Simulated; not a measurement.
# Direct or indirect: MgTe (P6_3mc)

```
CELL_PARAMETERS angstrom
4.52000 0.00000 0.00000
-2.26000 3.91443 0.00000
0.00000 0.00000 7.33000
ATOMIC_POSITIONS crystal
Te 0.66667 0.33333 0.88500
Te 0.33333 0.66667 0.38500
Mg 0.66667 0.33333 0.50000
Mg 0.33333 0.66667 0.00000
```

Method: PBE, independent particles, without spin-orbit coupling, line width 0.1 eV (Gaussian). The band structure gives a fundamental gap of 2.56 eV. The spectrum of vertical transitions near the edge:

```
E (eV)  Im ε, E ∥ xy  Im ε, E ∥ z
  2.10          0.00         0.00
  2.22          0.00         0.00
  2.34          0.00         0.00
  2.46          0.00         0.02
  2.58          0.01         0.21
  2.70          0.12         0.51
  2.82          0.39         0.71
  2.94          0.58         0.85
  3.06          0.72         0.98
  3.18          0.83         1.09
  3.30          0.94         1.21
  3.42          1.07         1.34
  3.54          1.41         1.50
  3.66          2.26         2.01
  3.78          3.79         5.36
  3.90          5.96         9.62
  4.02          7.07        10.99
```

Problem. Is the gap direct or indirect, and about where do vertical transitions set in?

Solution. Direct: the band path has its least direct gap at the fundamental one, 2.56 eV, and the curves rise from there. Lines are broadened by 0.1 eV, which spreads the edge.

Measured cost of the runs behind these results (PBE, MgTe, 4 atoms, k-mesh 6×6×3, cutoff 420 eV), all on 4 threads of AMD EPYC 7R13 (Zen 3), shared host:

| run | dense mesh | wall time |
| --- | --- | --- |
| SCF and bands | – | 3.4 s |
| SCF and optical response | 9×9×4 | 64 s |

[Logs are printed without paths, hosts, clocks, repeated set-up lines and the standing remarks that a program may print on its own settings, such as how far it seeks lower states.]
